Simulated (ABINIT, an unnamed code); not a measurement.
# A GW run on CaC2 (C2/c) in ABINIT, with inputs changed

A base run on CaC2 (C2/c), then changed inputs.

Main program and level: ABINIT 10.8.3; PBEsol and many-body steps on it, plane waves.

## Step 1: The starting structure

Symmetry: C2/c, No. 15, monoclinic system. The conventional cell has a = 6.596 Å, b = 4.163 Å, c = 7.384 Å, α = 90.00°, β = 107.32°, γ = 90.00°. Ca has 8 C at 2.57 to 2.80 Å nearest. Nearest to C lie 1 C at 1.25 Å and 4 Ca at 2.57 to 2.80 Å. Farther neighbours are not listed.

The cell and positions are those that the Materials Project relaxed with its own functionals (PBE, PBE+U or r2SCAN), kept fixed.

## Step 2: Screening, 4×4×2 mesh, 135 bands, screening to 141.5 eV

This step: ABINIT 10.8.3; RPA screening on PBEsol, plane waves, norm-conserving pseudopotentials.

The RPA dielectric matrix is built and inverted for each q.

The input, run.abi:

```
acell 3*1.0 Angstrom
rprim 
  3.297827767800 -2.081286146600 0.000000000000
  3.297827767800 2.081286146600 0.000000000000
  -2.197991370000 0.000000000000 7.049379776000
ntypat 2
znucl 20 6
natom 6
typat 1 1 2 2 2 2
xred 
  0.174515950000 0.825484050000 0.750000000000
  0.825484050000 0.174515950000 0.250000000000
  0.420705100000 0.139672800000 0.560116910000
  0.860327200000 0.579294900000 0.939883090000
  0.139672800000 0.420705100000 0.060116910000
  0.579294900000 0.860327200000 0.439883090000
pp_dirpath "pseudos"
pseudos "Ca.upf, C.upf"
ecut 37
ngkpt 4 4 2
nshiftk 1
shiftk 0 0 0
kptopt 1
chksymbreak 0
istwfk *1
occopt 1
irdwfk 1
optdriver 3
nband 135
ecuteps 5.2
inclvkb 2
awtr 1
symchi 1
indata_prefix "in"
outdata_prefix "out"
tmpdata_prefix "tmp"
```

On the command line:

```bash
$ OMP_NUM_THREADS=1 mpirun -n 8 abinit run.abi > log
```

The log of the run:

```text
.Version 10.8.3 of ABINIT. v10.8.2 released Aug 2026.

 Symmetries : space group C2/c (# 15); Bravais mC (1-face-center monocl.)
[... echo of the input left out ...]
== DATASET  1 ==================================================================
-   mpi_nproc: 8, omp_nthreads: 1 (-1 if OMP is not activated)

--- !DatasetInfo
iteration_state: {dtset: 1, }
dimensions: {natom: 6, nkpt: 14, mband: 135, nsppol: 1, nspinor: 1, nspden: 1, mpw: 7050, }
cutoff_energies: {ecut:  37.0, pawecutdg:  -1.0, }
electrons: {nelect:   3.60000000E+01, charge:   0.00000000E+00, occopt:   1.00000000E+00, tsmear:   1.00000000E-02, }

 SCREENING: Calculation of the susceptibility and dielectric matrices

 Based on a program developped by R.W. Godby, V. Olevano, G. Onida, and L. Reining.
 Incorporated in ABINIT by V. Olevano, G.-M. Rignanese, and M. Torrent.
.Using double precision arithmetic ; gwpc =  8

[... cell and pseudopotentials left out ...]
--------------------------------------------------------------------------------

 ==== K-mesh for the wavefunctions ====
 Number of points in the irreducible wedge :    14
[... list of points left out ...]
 Together with  4 symmetry operations and time-reversal symmetry
 yields    32 points in the full Brillouin Zone.

 ==== Q-mesh for the screening function ====
 Number of points in the irreducible wedge :    14
[... list of points left out ...]
 Together with  4 symmetry operations and time-reversal symmetry
 yields    32 points in the full Brillouin Zone.

 setmesh: FFT mesh size selected  =    27x   27x   54
          total number of points  =        39366

 vcoul_init : cutoff-mode = AUXILIARY_FUNCTION
 q-points for optical limit:   1
     1)      0.000010    0.000020    0.000030

- screening: taking advantage of time-reversal symmetry
- Maximum band index for partially occupied states nbvw = 18
- Remaining bands to be divided among processors   nbcw = 117
- Number of bands treated by each node ~14

 Number of electrons calculated from density =   36.0000; Expected =   36.0000
 average of density, n =  0.055127
 r_s =    1.6300
 omega_plasma =   22.6484 [eV]

 calculating chi0 at frequencies [eV] :
  1    0.000000E+00    0.000000E+00
  2    0.000000E+00    2.264844E+01

--------------------------------------------------------------------------------
  q-point number  1        q = ( 0.000000, 0.000000, 0.000000) [r.l.u.]
--------------------------------------------------------------------------------
[... chi0 elements left out ...]
 For q-point:  0.000010 0.000020 0.000030
  dielectric constant =   3.8358
  dielectric constant without local fields =   4.6478

  Average fulfillment of the sum rule on Im[epsilon] for q-point    1 :     68.03  [%]
[... wings left out ...]
  q-point number  2        q = ( 0.250000, 0.000000, 0.000000) [r.l.u.]
--------------------------------------------------------------------------------
[... chi0 elements left out ...]
  Average fulfillment of the sum rule on Im[epsilon] for q-point    2 :     73.53  [%]

 [... 12 further q-points ...]
```

It took 73 s on 8 MPI ranks of Intel Xeon 6975P-C (Granite Rapids), shared host; peak memory 3.4 GiB; 9.7 min of CPU time.

This step gave:

- ε∞ with local fields, on this mesh, along the program's q direction: 3.836
- the same without local fields: 4.648
- plasma frequency: 22.65 eV
- plane waves in the screening matrix: 363

Local fields lower ε∞ by 17 %. On a Γ-centred mesh this coarse the value itself is usually too large, while a short band sum pulls it down.

## Step 3: Base

The self-energy is evaluated for the states that the input lists, and the levels follow from it, in one-shot runs by the linearised quasiparticle equation.

This step: G0W0 on PBEsol, plane waves, norm-conserving pseudopotentials.

Edit run.abi of step 2 so:

```diff
@@ -27,8 +27,19 @@
 irdwfk 1
-optdriver 3
+optdriver 4
 nband 135
+gwcalctyp 0
+ecutsigx 37
+symsigma 1
+nkptgw 3
+kptgw 
+  -0.2500000000 0.2500000000 0.0000000000
+  0.5000000000 0.5000000000 0.0000000000
+  0.0000000000 0.0000000000 0.0000000000
+bdgw 
+  17 20
+  17 20
+  17 20
 ecuteps 5.2
-inclvkb 2
-awtr 1
-symchi 1
+irdscr 1
+ppmodel 1
 indata_prefix "in"
```

The log of the run:

```text
.Version 10.8.3 of ABINIT. v10.8.2 released Aug 2026.

 Symmetries : space group C2/c (# 15); Bravais mC (1-face-center monocl.)
[... echo of the input left out ...]
== DATASET  1 ==================================================================
-   mpi_nproc: 8, omp_nthreads: 1 (-1 if OMP is not activated)

--- !DatasetInfo
iteration_state: {dtset: 1, }
dimensions: {natom: 6, nkpt: 14, mband: 135, nsppol: 1, nspinor: 1, nspden: 1, mpw: 7050, }
cutoff_energies: {ecut:  37.0, pawecutdg:  -1.0, }
electrons: {nelect:   3.60000000E+01, charge:   0.00000000E+00, occopt:   1.00000000E+00, tsmear:   1.00000000E-02, }

 SIGMA: Calculation of the GW corrections

 Based on a program developped by R.W. Godby, V. Olevano, G. Onida, and L. Reining.
 Incorporated in ABINIT by V. Olevano, G.-M. Rignanese, and M. Torrent.
.Using double precision arithmetic ; gwpc =  8

[... cell and pseudopotentials left out ...]
--------------------------------------------------------------------------------

 ==== K-mesh for the wavefunctions ====
 Number of points in the irreducible wedge :    14
[... list of points left out ...]
 Together with  4 symmetry operations and time-reversal symmetry
 yields    32 points in the full Brillouin Zone.

 ==== Q-mesh for screening function ====
 Number of points in the irreducible wedge :    14
[... list of points left out ...]
 Together with  4 symmetry operations and time-reversal symmetry
 yields    32 points in the full Brillouin Zone.

 vcoul_init : cutoff-mode = AUXILIARY_FUNCTION
 q-points for optical limit:   1
     1)      0.000010    0.000020    0.000030
 setmesh: FFT mesh size selected  =    45x   45x   80
          total number of points  =       162000

 Number of electrons calculated from density =   36.0000; Expected =   36.0000
 average of density, n =  0.055127
 r_s =    1.6300
 omega_plasma =   22.6484 [eV]

 === KS Band Gaps ===
  >>>> For spin  1
   Minimum direct gap =   2.5918 [eV], located at k-point      :   0.5000  0.5000  0.0000
   Fundamental gap    =   1.8920 [eV], Top of valence bands at :  -0.2500  0.2500  0.0000
                                       Bottom of conduction at :   0.5000  0.5000  0.0000
 SIGMA fundamental parameters:
 PLASMON POLE MODEL  1
 number of plane-waves for SigmaX                 7007
 number of plane-waves for SigmaC and W            363
 number of plane-waves for wavefunctions          7007
 number of bands                                   135
 number of independent spin polarizations            1
 number of spinorial components                      1
 number of k-points in IBZ                          14
 number of q-points in IBZ                          14
 number of symmetry operations                       4
 number of k-points in BZ                           32
 number of q-points in BZ                           32
 number of frequencies for dSigma/dE                 9
 frequency step for dSigma/dE [eV]                0.25
 number of omega for Sigma on real axis              0
 max omega for Sigma on real axis  [eV]           0.00
 zcut for avoiding poles [eV]                     0.10

 EPSILON^-1 parameters (SCR file):
 dimension of the eps^-1 matrix on file            363
 dimension of the eps^-1 matrix used               363
 number of plane-waves for wavefunctions          7007
 number of bands                                   135
 number of q-points in IBZ                          14
 number of frequencies                               2
 number of real frequencies                          1
 number of imag frequencies                          1

 matrix elements of self-energy operator (all in [eV])

 Perturbative Calculation

--- !SelfEnergy_ee
iteration_state: {dtset: 1, }
kpoint     : [  -0.250,    0.250,    0.000, ]
spin       : 1
KS_gap     :    4.182
QP_gap     :    6.362
Delta_QP_KS:    2.180
data: !SigmaeeData |
     Band     E0 <VxcDFT>   SigX SigC(E0)      Z dSigC/dE  Sig(E)    E-E0       E
       17   2.215 -14.219 -18.194   3.028   0.777  -0.287 -14.956  -0.737   1.478
       18   2.598 -14.613 -18.591   3.111   0.777  -0.287 -15.287  -0.674   1.924
       19   6.780 -12.227  -6.836  -3.527   0.808  -0.238 -10.721   1.506   8.285
       20   7.168 -12.344  -6.782  -3.682   0.807  -0.240 -10.827   1.517   8.685

--- !SelfEnergy_ee
iteration_state: {dtset: 1, }
kpoint     : [   0.500,    0.500,    0.000, ]
spin       : 1
KS_gap     :    2.592
QP_gap     :    4.640
Delta_QP_KS:    2.048
data: !SigmaeeData |
     Band     E0 <VxcDFT>   SigX SigC(E0)      Z dSigC/dE  Sig(E)    E-E0       E
       17   1.801 -14.042 -18.383   3.325   0.774  -0.292 -14.828  -0.787   1.014
       18   1.898 -13.829 -18.124   3.230   0.776  -0.288 -14.656  -0.827   1.071
[...]
--- !SelfEnergy_ee
iteration_state: {dtset: 1, }
kpoint     : [   0.000,    0.000,    0.000, ]
spin       : 1
KS_gap     :    3.505
QP_gap     :    5.729
Delta_QP_KS:    2.224
data: !SigmaeeData |
     Band     E0 <VxcDFT>   SigX SigC(E0)      Z dSigC/dE  Sig(E)    E-E0       E
[...]
18   2.194 -13.944 -16.710   1.842   0.783  -0.277 -14.667  -0.723   1.471
       19   5.699 -11.718  -6.543  -3.336   0.816  -0.226 -10.218   1.500   7.199
       20   6.553 -12.815  -7.266  -3.446   0.810  -0.235 -11.111   1.704   8.256

== END DATASET(S) ==============================================================
================================================================================

 -outvars: echo values of variables after computation  --------
           etotal      0.0000000000E+00
            nband         135
             nkpt          14
          spgroup          15
 [... the other variables as echoed above ...]

 Calculation completed.
```

Elapsed: 18 s, on 8 MPI ranks; peak memory 3 GiB; 2.3 min of CPU time.

Numbers from this step:

| Quantity | Value |
| --- | --- |
| G0W0 gap on the points computed | 3.787 eV |
| starting gap on the mesh | 1.892 eV |
| k of the valence top | -0.25, 0.25, 0 |
| k of the conduction bottom | 0.5, 0.5, 0 |
| Z at the valence top | 0.777 |
| Z at the conduction bottom | 0.822 |
| least direct G0W0 gap on the computed points | 4.640 eV |

The gap on the mesh goes from 1.89 eV to 3.79 eV, a correction of +1.89 eV.

## Step 4: More bands than the file holds

Edit run.abi of step 3 so:

```diff
@@ -28,3 +28,3 @@
 optdriver 4
-nband 135
+nband 918
 gwcalctyp 0
```

The log of the run:

```text
.Version 10.8.3 of ABINIT. v10.8.2 released Aug 2026.

 Symmetries : space group C2/c (# 15); Bravais mC (1-face-center monocl.)
================================================================================
 Values of the parameters that define the memory need of the present run
     intxc =       0    ionmov =       0      iscf =       7    lmnmax =       6
     lnmax =       6     mgfft =      80  mpssoang =       3    mqgrid =    3648
     natom =       6  nloc_mem =       1    nspden =       1   nspinor =       1
    nsppol =       1      nsym =       4    n1xccc =    2501    ntypat =       2
    occopt =       1   xclevel =       2
-    mband =         918        mffmem =           1         mkmem =           2
       mpw =        7050          nfft =      162000          nkpt =          14
================================================================================
  Rough estimation (10% accuracy) of disk space for files :
================================================================================

--------------------------------------------------------------------------------
------------- Echo of variables that govern the present computation ------------
--------------------------------------------------------------------------------
 -outvars: echo values of preprocessed input variables --------
            acell      1.8897261259E+00  1.8897261259E+00  1.8897261259E+00 Bohr

             bdgw          17      20      17      20      17      20
      chksymbreak           0
             ecut      3.70000000E+01 Hartree
          ecuteps      5.20000000E+00 Hartree
         ecutsigx      3.70000000E+01 Hartree
          ecutwfn      3.70000000E+01 Hartree
-          fftalg         312
           irdscr           1
           irdwfk           1

[...]
SIGMA: Calculation of the GW corrections

 Based on a program developped by R.W. Godby, V. Olevano, G. Onida, and L. Reining.
 Incorporated in ABINIT by V. Olevano, G.-M. Rignanese, and M. Torrent.
.Using double precision arithmetic ; gwpc =  8

 Real(R)+Recip(G) space primitive vectors, cartesian coordinates (Bohr,Bohr^-1):
 R(1)=  6.2319913 -3.9330608  0.0000000  G(1)=  0.0802312 -0.1271275  0.0250160
 R(2)=  6.2319913  3.9330608  0.0000000  G(2)=  0.0802312  0.1271275  0.0250160
 R(3)= -4.1536017  0.0000000 13.3213971  G(3)=  0.0000000  0.0000000  0.0750672
 Unit cell volume ucvol=  6.5303622E+02 bohr^3
 Angles (23,13,12)=  1.04579692E+02  1.04579692E+02  6.45127187E+01 degrees

--- Pseudopotential description ------------------------------------------------
- Ca Generated using ONCVPSP code by D. R. Hamann
- 20.00000  10.00000  180301                  znucl, zion, pspdat
12 -116133 2 -1 1746                          pspcod,pspxc,lmax,lloc,mmax
     nproj     2     2     2
  pspatm : epsatm=   12.46101000
         --- l  ekb(1:nproj) -->
[...]
pspatm: atomic psp has been read  and splines computed

- C Generated using ONCVPSP code by D. R. Hamann
-  6.00000   4.00000  180301                  znucl, zion, pspdat
12 -116133 1 -1 1248                          pspcod,pspxc,lmax,lloc,mmax
     nproj     2     2     0
  pspatm : epsatm=    4.34909242
         --- l  ekb(1:nproj) -->
             0    6.468939    0.390031
             1   -4.179695   -0.878453
 pspatm: atomic psp has been read  and splines computed

   1.52346203E+03                                ecore*ucvol(ha*bohr**3)
--------------------------------------------------------------------------------

--- !ERROR
message: |
    Number of bands stored WFK file is less than required.
    WFK mband: 336, self-energy nband: 918

--- !ERROR
message: |
    Number of bands stored WFK file is less than required.
    WFK mband: 336, self-energy nband: 918

--- from the log ---
Number of bands stored WFK file is less than required.
    WFK mband: 336, self-energy nband: 918
```

Wall time 1.7 s (8 MPI ranks); peak memory 0.06 GiB.

The run stopped with an error after 1.7 s.

The program's words: Number of bands stored WFK file is less than required. WFK mband: 336, self-energy nband: 918

The fault put into this input: more bands than the file holds.

## Step 5: Side by side

Times are wall times on 8 MPI ranks of Intel Xeon 6975P-C (Granite Rapids), shared host, good to a factor of about two. A run's time includes the screening step that it read.

```
 run   mesh  bands  screening cutoff (eV)  DFT gap (eV)  gap on the mesh (eV)  direct (eV)  ε∞ used  time
base  4×4×2    135                  141.5         1.892                 3.787        4.640     3.84  91 s
```

## Step 6: Results

| Item | Value |
| --- | --- |
| base | 3.787 eV |
| known limits | not at the basis limit; coarse k mesh |

**Reading.** Bands and cutoff are finite, so the gap is not at the basis limit. The miss can reach some tenths of an eV and take either sign; the mesh is an error of its own. In the G0W0 run levels were corrected at 3 k points alone, so a gap called «on the mesh» is the least over those, and an edge elsewhere would be missed. The 4×4×2 mesh is coarse for this cell, which bears on the long-range parts of exchange and screening.

[Paths, hosts, dates, memory and timing lines, banners, echoed tables and standing remarks are left out of the program output.]

[Logs are printed without paths, hosts, clocks, repeated set-up lines and the standing remarks that a program may print on its own settings, such as how far it seeks lower states.]

[Runs of the session that timed out or met a known fault of the program may be left out.]

[Hosts, paths, dates, database ids (printed as entryN), source tags and the programs' standing remarks are cut or masked in the printed files.]

[G0W0 gaps are taken among the corrected bands and points alone; a level outside them can change the order at an edge.]

[Where the unnamed code stands beside ABINIT at settings called matched, ABINIT's density can come from a denser mesh and the files from another edition; pairs whose starting gaps differed by over 0.03 eV were left out, so agreement reads better than it is.]
